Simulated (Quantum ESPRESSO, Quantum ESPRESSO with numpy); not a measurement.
# ZnS: band edges, effective masses and transport, part 5 of 5

How do electrons and holes move in ZnS? Find the band edges, their curvature and the transport coefficients against doping.

Quantum ESPRESSO 7.5; DFT PBEsol, scalar-relativistic, plane waves, GBRV ultrasoft pseudopotentials.

So far, gap on the ground-state mesh (eV): step 2 (a first look on a coarse mesh) 1.95; step 3 (relaxation) 2.10. The relaxed cell has a = 5.351 Å (conventional setting).

## (7) Effective masses

The curvature is taken from levels at small steps around each extremum, in 13 directions and at two step lengths.

File bands.in:

```
 &control
  verbosity = 'high'
    calculation='bands',
    prefix='x',
    outdir='./tmp',
    pseudo_dir='./pseudo',
 /
 &system
  nbnd = 21
    ibrav=0,
    nat=2,
    ntyp=2,
    ecutwfc=45.0,
    ecutrho=270.0,
    occupations='fixed',
 /
 &electrons
  diago_full_acc = .true.
  diago_thr_init = 1.0d-9
    conv_thr=1.0d-12,
    mixing_beta=0.7,
    electron_maxstep=100,
 /
ATOMIC_SPECIES
 S      32.0600  S.upf
 Zn     65.3800  Zn.upf
CELL_PARAMETERS angstrom
     0.000000000    2.675341772    2.675341772
     2.675341772    0.000000000    2.675341772
     2.675341772    2.675341772    0.000000000
ATOMIC_POSITIONS crystal
 S      0.000000000   0.000000000   0.000000000
 Zn     0.250000000   0.250000000   0.250000000
K_POINTS crystal
 106
   0.000000000  0.000000000  0.000000000 1
   0.000000000  0.003406351  0.003406351 1
   0.003406351  0.000000000  0.003406351 1
   0.003406351  0.003406351  0.000000000 1
   0.002408654  0.002408654  0.004817308 1
  -0.002408654  0.002408654  0.000000000 1
   0.002408654  0.004817308  0.002408654 1
  -0.002408654  0.000000000  0.002408654 1
      [... 98 more points cut here ...]
```

Command:

```
OMP_NUM_THREADS=1 mpirun -n 4 pw.x -nk 4 -in bands.in > bands.out
```

The program printed:

```text
[banner, memory and clock lines left out]
Program PWSCF v.7.5

     Atomic positions and unit cell read from directory:
     ./tmp/x.save/

     Message from routine setup:
     using ibrav=0 with symmetry is DISCOURAGED, use correct ibrav instead

     G-vector sticks info

     bravais-lattice index     =            0
     lattice parameter (alat)  =       7.1498  a.u.
     unit-cell volume          =     258.4428 (a.u.)^3
     number of atoms/cell      =            2
     number of atomic types    =            2
     number of electrons       =        26.00
     number of Kohn-Sham states=           21
     kinetic-energy cutoff     =      45.0000  Ry
     charge density cutoff     =     270.0000  Ry
     Exchange-correlation= SLA  PW   PSX  PSC
                           (   1   4  10   8   0   0   0)

     celldm(1)=   7.149788  celldm(2)=   0.000000  celldm(3)=   0.000000
     celldm(4)=   0.000000  celldm(5)=   0.000000  celldm(6)=   0.000000

     crystal axes: (cart. coord. in units of alat)
               a(1) = (   0.000000   0.707107   0.707107 )
               a(2) = (   0.707107   0.000000   0.707107 )
               a(3) = (   0.707107   0.707107   0.000000 )

     reciprocal axes: (cart. coord. in units 2 pi/alat)
               b(1) = ( -0.707107  0.707107  0.707107 )
               b(2) = (  0.707107 -0.707107  0.707107 )
               b(3) = (  0.707107  0.707107 -0.707107 )

     PseudoPot. # 1 for S  read from file:
     ./pseudo/S.upf
     Pseudo is Ultrasoft + core correction, Zval =  6.0
     Using radial grid of  907 points,  6 beta functions with:
                l(1) =   0
                l(2) =   0
                l(3) =   1
                l(4) =   1
                l(5) =   2
                l(6) =   2
     Q(r) pseudized with  8 coefficients,  rinner =    1.300   1.300   1.300
                                                       1.300   1.300

     PseudoPot. # 2 for Zn read from file:
     ./pseudo/Zn.upf
     Pseudo is Ultrasoft, Zval = 20.0
     Using radial grid of  943 points,  6 beta functions with:
                l(1) =   0
                l(2) =   0
                l(3) =   1
                l(4) =   1
                l(5) =   2
                l(6) =   2
     Q(r) pseudized with  8 coefficients,  rinner =    1.100   1.100   1.100
                                                       1.100   1.100

     atomic species   valence    mass     pseudopotential
     S                 6.00    32.06000     S ( 1.00)
     Zn               20.00    65.38000     Zn( 1.00)

     24 Sym. Ops. (no inversion) found

   Cartesian axes

     site n.     atom                  positions (alat units)
         1        S      tau(   1) = (   0.0000000   0.0000000   0.0000000  )
         2        Zn     tau(   2) = (   0.3535534   0.3535534   0.3535534  )

   Crystallographic axes

     site n.     atom                  positions (cryst. coord.)
         1        S      tau(   1) = (  0.0000000  0.0000000  0.0000000  )
         2        Zn     tau(   2) = (  0.2500000  0.2500000  0.2500000  )

     number of k points=   106
                       cart. coord. in units 2pi/alat
        k(    1) = (   0.0000000   0.0000000   0.0000000), wk =   0.0188679
        k(    2) = (   0.0048173   0.0000000  -0.0000000), wk =   0.0188679
        k(    3) = (   0.0000000   0.0048173  -0.0000000), wk =   0.0188679
        k(    4) = (  -0.0000000   0.0000000   0.0048173), wk =   0.0188679
        k(    5) = (   0.0034064   0.0034064   0.0000000), wk =   0.0188679
        k(    6) = (   0.0034064  -0.0034064   0.0000000), wk =   0.0188679
        [...]

                       cryst. coord.
        k(    1) = (   0.0000000   0.0000000   0.0000000), wk =   0.0188679
        k(    2) = (  -0.0000000   0.0034064   0.0034064), wk =   0.0188679
        k(    3) = (   0.0034064  -0.0000000   0.0034064), wk =   0.0188679
        k(    4) = (   0.0034064   0.0034064  -0.0000000), wk =   0.0188679
        k(    5) = (   0.0024087   0.0024087   0.0048173), wk =   0.0188679
        k(    6) = (  -0.0024087   0.0024087   0.0000000), wk =   0.0188679
        [...]

     Dense  grid:    19579 G-vectors     FFT dimensions: (  40,  40,  40)

     Smooth grid:    10489 G-vectors     FFT dimensions: (  32,  32,  32)

     Dynamical RAM for                 wfc:       0.42 MB

     Dynamical RAM for     wfc (w. buffer):       0.42 MB

     Dynamical RAM for           str. fact:       0.60 MB

     Dynamical RAM for           local pot:       0.00 MB

     Dynamical RAM for          nlocal pot:       0.72 MB

     Dynamical RAM for                qrad:       2.64 MB

     Dynamical RAM for          rho,v,vnew:       2.36 MB

     Dynamical RAM for           G-vectors:       1.20 MB

     Dynamical RAM for          h,s,v(r/c):       0.08 MB

     Dynamical RAM for          <psi|beta>:       0.01 MB

     Dynamical RAM for                 psi:       0.84 MB

     Dynamical RAM for                hpsi:       0.84 MB

     Dynamical RAM for                spsi:       0.84 MB

     Dynamical RAM for      wfcinit/wfcrot:       0.85 MB

     Dynamical RAM for           addusdens:      14.19 MB

     The potential is recalculated from file :
     ./tmp/x.save/charge-density

     Starting wfcs are   17 randomized atomic wfcs +    4 random wfcs

     Band Structure Calculation
     Davidson diagonalization with overlap

     Computing kpt #:     1  of    27 on this pool

     Computing kpt #:     2  of    27 on this pool

     Computing kpt #:     3  of    27 on this pool

     Computing kpt #:     4  of    27 on this pool

     Computing kpt #:     5  of    27 on this pool

     Computing kpt #:     6  of    27 on this pool

     Computing kpt #:     7  of    27 on this pool

     Computing kpt #:     8  of    27 on this pool

     Computing kpt #:     9  of    27 on this pool

     Computing kpt #:    10  of    27 on this pool

     Computing kpt #:    11  of    27 on this pool

     Computing kpt #:    12  of    27 on this pool

     Computing kpt #:    13  of    27 on this pool

     Computing kpt #:    14  of    27 on this pool

     Computing kpt #:    15  of    27 on this pool

     Computing kpt #:    16  of    27 on this pool

[...]
Computing kpt #:    20  of    27 on this pool

     Computing kpt #:    21  of    27 on this pool

     Computing kpt #:    22  of    27 on this pool

     Computing kpt #:    23  of    27 on this pool

     Computing kpt #:    24  of    27 on this pool

     Computing kpt #:    25  of    27 on this pool

     Computing kpt #:    26  of    27 on this pool

     Computing kpt #:    27  of    27 on this pool

     ethr =  1.00E-09,  avg # of iterations = 38.7

     End of band structure calculation

          k = 0.0000 0.0000 0.0000 (  1363 PWs)   bands (ev):

  -117.5876 -71.9167 -71.9167 -71.9167  -6.2974   0.5776   0.5776   0.5776
     1.1142   1.1142   7.0744   7.0744   7.0744   9.1695  13.3226  13.3226
    13.3226  18.6766  18.6766  18.8880  21.5269

          k = 0.0048 0.0000-0.0000 (  1363 PWs)   bands (ev):

  -117.5876 -71.9167 -71.9167 -71.9167  -6.2973   0.5776   0.5776   0.5776
     1.1141   1.1142   7.0730   7.0740   7.0740   9.1709  13.3219  13.3231
    13.3231  18.6745  18.6767  18.8891  21.5274

          k = 0.0000 0.0048-0.0000 (  1363 PWs)   bands (ev):

  -117.5876 -71.9167 -71.9167 -71.9167  -6.2973   0.5776   0.5776   0.5776
     1.1141   1.1142   7.0730   7.0740   7.0740   9.1709  13.3219  13.3231
    13.3231  18.6745  18.6767  18.8891  21.5274

          k =-0.0000 0.0000 0.0048 (  1363 PWs)   bands (ev):

  -117.5876 -71.9167 -71.9167 -71.9167  -6.2973   0.5776   0.5776   0.5776
     1.1141   1.1142   7.0730   7.0740   7.0740   9.1709  13.3219  13.3231
    13.3231  18.6745  18.6767  18.8891  21.5274

     [... levels at further points cut ...]
          k = 0.0104-0.0104-0.0104 (  1363 PWs)   bands (ev):

  -117.5876 -71.9167 -71.9167 -71.9167  -6.2957   0.5775   0.5779   0.5779
     1.1141   1.1141   7.0502   7.0720   7.0720   9.1897  13.3194  13.3268
    13.3268  18.6629  18.6629  18.9034  21.5079

     XML data file, pseudopotentials, collected wavefunctions
```

Run time: 6.9 s. Hardware: 4 MPI ranks of Arm Neoverse V1, shared host; peak memory 0.08 GiB.

This step gave:

| Quantity | Value |
| --- | --- |
| gap | 2.095 eV |
| least direct gap at the extrema | 2.095 eV |

Principal masses from central differences at 0.008 and 0.03 1/Å; none where several bands meet, where no mass tensor could be fitted or where the gap at the point is too small for a parabola; 0.04 and 0.08 1/Å away from Γ, extrapolated to zero step, since the plane-wave count jumps with k. Band extrema:

```tsv
band	point	k1	k2	k3	valleys in the zone	degeneracy	E - E_VBM (eV)	direct gap there (eV)	m1 (m_e)	m2 (m_e)	m3 (m_e)	DOS mass of one valley (m_e)	conductivity mass (m_e)	non-parabolicity (1/eV)
conduction	Γ	0	0	0	1	1	2.095	2.095	0.167	0.167	0.167	0.167	0.167	-
valence	Γ	0	0	0	1	3	0	2.095	-	-	-	-	-	-
```

Cartesian directions of the cell. Directional masses, by row:

```tsv
band	point	branch from the edge	offset from the edge (eV)	m along 100 (m_e)	m along 010 (m_e)	m along 001 (m_e)	m along 110 (m_e)	m along 101 (m_e)	m along 011 (m_e)	m along 111 (m_e)
conduction	Γ	1	0	0.167	0.167	0.167	0.167	0.167	0.167	0.167
valence	Γ	1	0	0.658	0.658	0.658	3.41	3.41	3.41	1.42
valence	Γ	2	0	0.658	0.658	0.658	0.657	0.657	0.657	1.42
valence	Γ	3	0	0.182	0.182	0.182	0.149	0.149	0.149	0.14
```

Band alignment, in eV, zero at the valence-band maximum:

```tsv
	energy (eV)
conduction Γ	2.10
valence Γ	0.00
valence Γ	0.00
valence Γ	0.00
```

The refined gap is 2.095 eV, within a few meV of the value on the ground-state mesh. The valence top is threefold here, which spin–orbit coupling would split.

## (8) Boltzmann transport at constant relaxation time

Boltzmann transport with one relaxation time: doping only moves the chemical potential, and τ drops out of the Seebeck and Hall coefficients.

This step: DFT PBEsol, scalar-relativistic, plane waves, GBRV ultrasoft pseudopotentials (Quantum ESPRESSO with numpy post-processing).

Numbers from this step:

```yaml
hole_density_of_states_mass_at_300_k: 2 m_e, all valleys
electron_density_of_states_mass_at_300_k: 0.173 m_e, all valleys; rough where light
gap_used: 2.095 eV
```

Rigid bands, constant relaxation time; rows that the mesh does not resolve are left out; x, y and z agree. Transport, by row, the first 40 of 44 rows:

```tsv
T (K)	doping (cm^-3, + holes)	mu - E_VBM (eV)	S x (uV/K)	sigma/tau x (1/(Ω m s))	kappa_e/tau x (W/(m K s))	S² sigma/tau x (W/(m K² s))	R_H, B along z (cm³/C)	Lorenz number (1e-8 V²/K²)	conductivity mass (m_e)	minority/majority carriers	mean S with tau ~ 1/DOS (uV/K)
300	-1.00e21	3.213	-24.6	5.88e19	4.76e14	3.55e10	-0.0054	2.7	0.48	7.50e-56	43.4
300	-3.00e20	2.77	-15.1	2.60e19	1.89e14	5.91e9	-0.0203	2.43	0.325	6.90e-48	-0.1
300	-1.00e20	2.474	-27.5	1.13e19	8.14e13	8.56e9	-0.0622	2.4	0.249	2.00e-42	-13.3
300	-3.00e19	2.28	-55.1	4.10e18	2.81e13	1.24e10	-0.207	2.29	0.206	1.20e-38	-28.4
300	-1.00e18	2.085	-270.1	1.56e17	8.76e11	1.14e10	-6.24	1.87	0.181	6.80e-34	-222.9
300	-1.00e17	2.021	-464.7	1.57e16	8.62e10	3.38e9	-62.5	1.83	0.18	8.00e-32	-413.8
300	1.00e17	0.1697	799.6	3.84e15	2.14e10	2.46e9	66	1.86	0.734	8.10e-32	742.5
300	1.00e18	0.11	601.3	3.84e16	2.14e11	1.39e10	6.6	1.86	0.734	8.10e-34	544.4
300	3.00e18	0.0814	506.8	1.15e17	6.43e11	2.96e10	2.2	1.86	0.733	8.90e-35	450.3
300	1.00e19	0.0495	403.8	3.85e17	2.15e12	6.28e10	0.656	1.86	0.732	7.80e-36	348.5
300	3.00e19	0.0188	311	1.16e18	6.46e12	1.12e11	0.216	1.86	0.729	7.90e-37	259.3
300	1.00e20	-0.0198	212.7	3.91e18	2.19e13	1.77e11	0.0627	1.86	0.72	5.40e-38	171.3
300	3.00e20	-0.0681	129	1.19e19	7.00e13	1.98e11	0.0198	1.96	0.711	2.70e-39	101.1
300	1.00e21	-0.1638	61.5	3.81e19	2.60e14	1.44e11	0.00566	2.28	0.74	2.00e-41	39.2
600	-3.00e20	2.764	-31.5	2.57e19	3.71e14	2.56e10	-0.0204	2.4	0.329	4.40e-24	-3.7
600	-1.00e20	2.465	-55.3	1.11e19	1.54e14	3.40e10	-0.0625	2.31	0.254	4.30e-21	-22.6
600	-3.00e19	2.266	-105.4	3.94e18	4.98e13	4.38e10	-0.209	2.11	0.214	6.70e-19	-61.2
600	-1.00e19	2.157	-175.8	1.41e18	1.65e13	4.35e10	-0.627	1.95	0.2	1.70e-17	-126.4
600	-3.00e18	2.074	-269	4.34e17	4.86e12	3.14e10	-2.09	1.86	0.195	2.80e-16	-216.9
600	-1.00e18	2.011	-360.5	1.46e17	1.61e12	1.90e10	-6.27	1.83	0.193	2.80e-15	-307.1
600	-1.00e17	1.889	-557.4	1.46e16	1.60e11	4.55e9	-62.7	1.82	0.192	3.00e-13	-503.4
600	1.00e17	0.3976	883.2	3.86e15	4.09e10	3.01e9	59.9	1.77	0.729	3.00e-13	838.2
600	1.00e18	0.2785	684.8	3.86e16	4.09e11	1.81e10	5.99	1.77	0.729	3.00e-15	639.8
600	3.00e18	0.2215	590.2	1.16e17	1.23e12	4.04e10	1.99	1.77	0.729	3.30e-16	545.3
600	1.00e19	0.1587	486.6	3.86e17	4.10e12	9.15e10	0.598	1.77	0.729	2.90e-17	442
600	3.00e19	0.1004	392.4	1.16e18	1.24e13	1.79e11	0.199	1.78	0.729	3.20e-18	348.5
600	1.00e20	0.0329	290.4	3.86e18	4.17e13	3.26e11	0.0591	1.8	0.729	2.60e-19	248.6
600	3.00e20	-0.0388	200.6	1.16e19	1.30e14	4.65e11	0.0193	1.87	0.732	2.10e-20	162.5
600	1.00e21	-0.1508	115.1	3.74e19	4.67e14	4.95e11	0.00556	2.08	0.753	7.40e-22	81.5
900	-3.00e20	2.752	-49.1	2.54e19	5.60e14	6.11e10	-0.0205	2.45	0.334	5.40e-16	-6.4
900	-1.00e20	2.45	-82	1.08e19	2.15e14	7.27e10	-0.0629	2.21	0.261	7.90e-14	-36.1
900	-3.00e19	2.241	-146.5	3.76e18	6.78e13	8.07e10	-0.211	2	0.225	3.90e-12	-93.1
900	-1.00e19	2.114	-225.7	1.33e18	2.25e13	6.76e10	-0.632	1.89	0.212	6.00e-11	-169.1
900	-3.00e18	2.005	-323.2	4.07e17	6.72e12	4.25e10	-2.11	1.84	0.208	8.20e-10	-265.3
900	-1.00e18	1.915	-416.1	1.36e17	2.24e12	2.36e10	-6.32	1.82	0.206	7.90e-9	-357.7
900	-1.00e17	1.734	-613.6	1.37e16	2.23e11	5.15e9	-63.2	1.81	0.206	8.10e-7	-555.1
900	1.00e17	0.6463	933.9	3.78e15	6.10e10	3.29e9	57.3	1.8	0.746	8.10e-7	887.7
900	1.00e18	0.4676	735.5	3.78e16	6.10e11	2.04e10	5.73	1.79	0.746	8.10e-9	689.6
900	3.00e18	0.3823	640.8	1.13e17	1.83e12	4.65e10	1.91	1.79	0.746	9.00e-10	595
900	1.00e19	0.2885	537.2	3.78e17	6.10e12	1.09e11	0.573	1.8	0.746	8.00e-11	491.4
```

Mean of the diagonal. Seebeck coefficient against p-type doping:

```tsv
p-type doping (cm^-3)	300 K (μV/K)	600 K (μV/K)	900 K (μV/K)
1.0e17	800	883	934
1.0e18	601	685	736
3.0e18	507	590	641
1.0e19	404	487	537
3.0e19	311	392	443
1.0e20	213	290	340
3.0e20	129	201	249
1.0e21	61.5	115	156
```

Density of states against energy, zero at the valence-band maximum; read off at these points:

energy (eV), density of states (states/eV/cell) and a bar:
```
    -1.40       1.68 ############################
    -1.20       1.66 ############################
    -1.00       1.58 ##########################
    -0.96       1.80 ##############################
    -0.80       1.16 ###################
    -0.60       0.84 ##############
    -0.40       0.60 ##########
    -0.20       0.38 ######
     0.00       0.02 
     0.20       0.00 
     0.40       0.00 
     0.60       0.00 
     0.80       0.00 
     1.00       0.00 
     1.20       0.00 
     1.40       0.00 
     1.60       0.00 
     1.80       0.00 
     2.00       0.00 
     2.20       0.01 
     2.40       0.02 
     2.60       0.03 #
     2.80       0.04 #
     3.00       0.05 #
     3.20       0.13 ##
     3.40       0.49 ########
     3.56       0.72 ############
```

Settings: bands on 18×18×18 points, 1247 star functions (5 a point), sums on 108×108×108; no shift of the gap.

The thermal density-of-states mass of electrons, 0.17 mₑ, agrees with 0.17 mₑ from the curvature and the valley count.

## (9) Results

```json
{
  "gap": "2.095 eV, direct",
  "valence-band maximum": "Γ",
  "conduction-band minimum": "Γ",
  "electron masses (mₑ)": "0.167, 0.167, 0.167",
  "hole masses along [100], from the top branch down (mₑ)": "0.658, 0.658, 0.182",
  "hole masses along [111], from the top branch down (mₑ)": "1.42, 1.42, 0.14",
  "Seebeck coefficient at 300 K, p-type 1e19 cm⁻³ (x, y, z)": "404, 404, 404 µV/K"
}
```

ZnS has a direct gap of 2.10 eV at this level, from Γ to Γ, with conductivity masses of 0.17 mₑ (from the curvature) for electrons and 0.73 mₑ (thermal average) for holes. The conduction valley is nearly isotropic. The valence top is 3-fold degenerate, so holes have several branches whose masses depend on direction. At 1e20 cm⁻³ and 300 K the power factor over τ is larger for holes, by a factor of 21; equal relaxation times are assumed, which favours heavy bands. In a two-band k·p picture mₑ/m* = 1 + E_P/E_g, which gives a Kane energy of 10 eV: the mass scales with the gap, so a level that opens the gap makes the electrons heavier. Between 1e17 and 1e18 cm⁻³ the Seebeck coefficient of holes falls by 198 µV/K, the (k/e) ln 10 = 198 µV/K a decade of a non-degenerate gas. Semilocal functionals usually give gaps that are too small, and light masses that are too light along with them. Without spin–orbit coupling the valence top is threefold; the coupling would split off one band and change the heavy-hole masses.

Computed beside measured:

| quantity | measured | PBEsol GBRV ultrasoft, Quantum ESPRESSO |
| --- | --- | --- |
| band gap (direct gap) (eV) | 3.85 | 2.10 (-1.75 eV) |

Measured values from arxiv:0911.5022 (2009).

How well it matches: The band gap is off by -1.75 eV: a clear miss. Local and semilocal functionals usually give gaps below the measured ones. Zero-point and thermal motion shift the measured gap.

[Launcher and loader lines and one remark on files are left out of these logs.]

[Logs are printed without paths, hosts, clocks, repeated set-up lines and the standing remarks that a program may print on its own settings, such as how far it seeks lower states.]

[Hosts, paths, dates, database ids (printed as entryN), source tags and the programs' standing remarks are cut or masked in the printed files.]
